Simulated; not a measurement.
Planning a run of the program on WO3 (P4/nmm). The input:

```yaml
crystal:
  lattice:
    - [5.3031, 0.0, 0.0]
    - [0.0, 5.3031, 0.0]
    - [0.0, 0.0, 3.9348]
  atoms:
    - { symbol: W, position: [0.5, 0.0, 0.9353061385] }
    - { symbol: W, position: [0.0, 0.5, 0.0646938615] }
    - { symbol: O, position: [0.25, 0.75, 0.0] }
    - { symbol: O, position: [0.75, 0.75, 0.0] }
    - { symbol: O, position: [0.75, 0.25, 0.0] }
    - { symbol: O, position: [0.25, 0.25, 0.0] }
    - { symbol: O, position: [0.5, 0.0, 0.4904064853] }
    - { symbol: O, position: [0.0, 0.5, 0.5095935147] }
kpoints:
  mp_grid: { grid: [4, 4, 4] }
hamiltonian:
  xc: lda
  pseudopotentials: { kind: paw, source: dft }
scf:
  occupations: { method: fixed }
gw:
  n_empty_bands: 251
  ecut_chi: 100
  qp_bands: [v2, c2]
  qp_kpoints: band_edges
  screening: { model: contour_deformation }
```

The database entry behind the starting cell lists a temperature of 1200 K, so it need not match the best structure at ambient conditions.

```sh
dft run input.yaml --threads 4 --pin off --max-ram 138240MiB --backend cuda --events-out ev --progress --plain --runs-dir out --devices 1 --max-vram 26GiB
```

Question: Estimate wall time and host memory on 1 × NVIDIA H100 80GB HBM3 (shared by 3 runs) with 4 threads of AMD EPYC 7R13 (Zen 3), shared host.

It took 42 s; on shared hardware allow 21 s to 83 s. Peak host memory was 2.0 GiB. The sizes that set the cost: 7099 plane waves a state, 18 irreducible k points, 297 bands summed, 251 plane waves in the screening and 10 SCF cycles.

The screening grows as filled bands × empty bands × pairs of k points, times the square of the screening basis for the matrix.

[Paths, hosts, dates, memory and timing lines, banners, echoed tables and standing remarks are left out of the program output.]

[Logs are printed without paths, hosts, clocks, repeated set-up lines and the standing remarks that a program may print on its own settings, such as how far it seeks lower states.]

[Runs of the session that timed out or met a known fault of the program may be left out.]

[Cells called generated may have been cut or substituted from an entry of the Crystallography Open Database or the Materials Project.]

[Hosts, paths, dates, database ids (printed as entryN), source tags and the programs' standing remarks are cut or masked in the printed files.]
